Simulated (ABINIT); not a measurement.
Two runs on GaN (P6_3mc).

The database entry behind the starting cell differs from later determinations by our own check (about 0.3 % short, ideal inner coordinate), so it need not match the best structure at ambient conditions.

```cif
data_structure
_symmetry_space_group_name_H-M 'P 1'
_symmetry_Int_Tables_number 1
_cell_length_a 3.1800
_cell_length_b 3.1800
_cell_length_c 5.1660
_cell_angle_alpha 90.000
_cell_angle_beta 90.000
_cell_angle_gamma 120.000
_cell_volume 45.24
loop_
_atom_site_label
_atom_site_type_symbol
_atom_site_fract_x
_atom_site_fract_y
_atom_site_fract_z
_atom_site_occupancy
Ga1 Ga 0.33333 0.66667 0.00000 1
Ga2 Ga 0.66667 0.33333 0.50000 1
N3 N 0.33333 0.66667 0.37500 1
N4 N 0.66667 0.33333 0.87500 1
```

The cell and positions come from the Crystallography Open Database and are kept as given unless a step says otherwise.

The first (ABINIT, G0W0 on PBE, norm-conserving files, 6×6×4 mesh, 81 bands, screening to 130.6 eV, Godby-Needs plasmon pole) moved the gap on the mesh from 1.99 eV to 2.83 eV.

Question: What gap does the second give (ABINIT, evGW on PBE, norm-conserving files, 6×6×4 mesh, 81 bands, screening to 130.6 eV, Godby-Needs plasmon pole, carried to self-consistency)?

3.25 eV, that is +0.42 eV from the first. Updating W too weakens the screening and widens the gap further.

In the updated screening the q = 0 part is built from Kohn-Sham bands under a rigid shift, the other q from the quasiparticle levels.

The many-body steps are scalar-relativistic: spin-orbit coupling is not in them.

Measured cost of this study's runs, whether or not they are used above (ABINIT, PBE, GaN, 4 atoms, k-mesh 6×6×4, cutoff 45 Ha), all on 4 MPI ranks of Arm Neoverse V1, shared host:

| run | bands | screening cutoff | frequencies | runs | wall time |
| --- | --- | --- | --- | --- | --- |
| SCF | – | – | – | 1 | 38 s |
| states at fixed density | 89 | – | – | 1 | 53 s |
| screening | 81 | 4.8 Ha | plasmon pole | 1 | 3.8 min |
| G0W0 self-energy | 81 | 4.8 Ha | plasmon pole | 1 | 6 s |
| screening, one cycle | 81 | 4.8 Ha | plasmon pole | 6 | 21 s to 3.8 min each |
| evGW self-energy, one cycle | 81 | 4.8 Ha | plasmon pole | 3 | 14 min each |

Each time is that of one step. Some steps read the files of earlier runs, which need not all be listed here.

[Paths, hosts, dates, memory and timing lines, banners, echoed tables and standing remarks are left out of the program output.]

[Logs are printed without paths, hosts, clocks, repeated set-up lines and the standing remarks that a program may print on its own settings, such as how far it seeks lower states.]

[Runs of the session that timed out or met a known fault of the program may be left out.]

[Hosts, paths, dates, database ids (printed as entryN), source tags and the programs' standing remarks are cut or masked in the printed files.]

[G0W0 gaps are taken among the corrected bands and points alone; a level outside them can change the order at an edge.]

[Where the unnamed code stands beside ABINIT at settings called matched, ABINIT's density can come from a denser mesh and the files from another edition; pairs whose starting gaps differed by over 0.03 eV were left out, so agreement reads better than it is.]
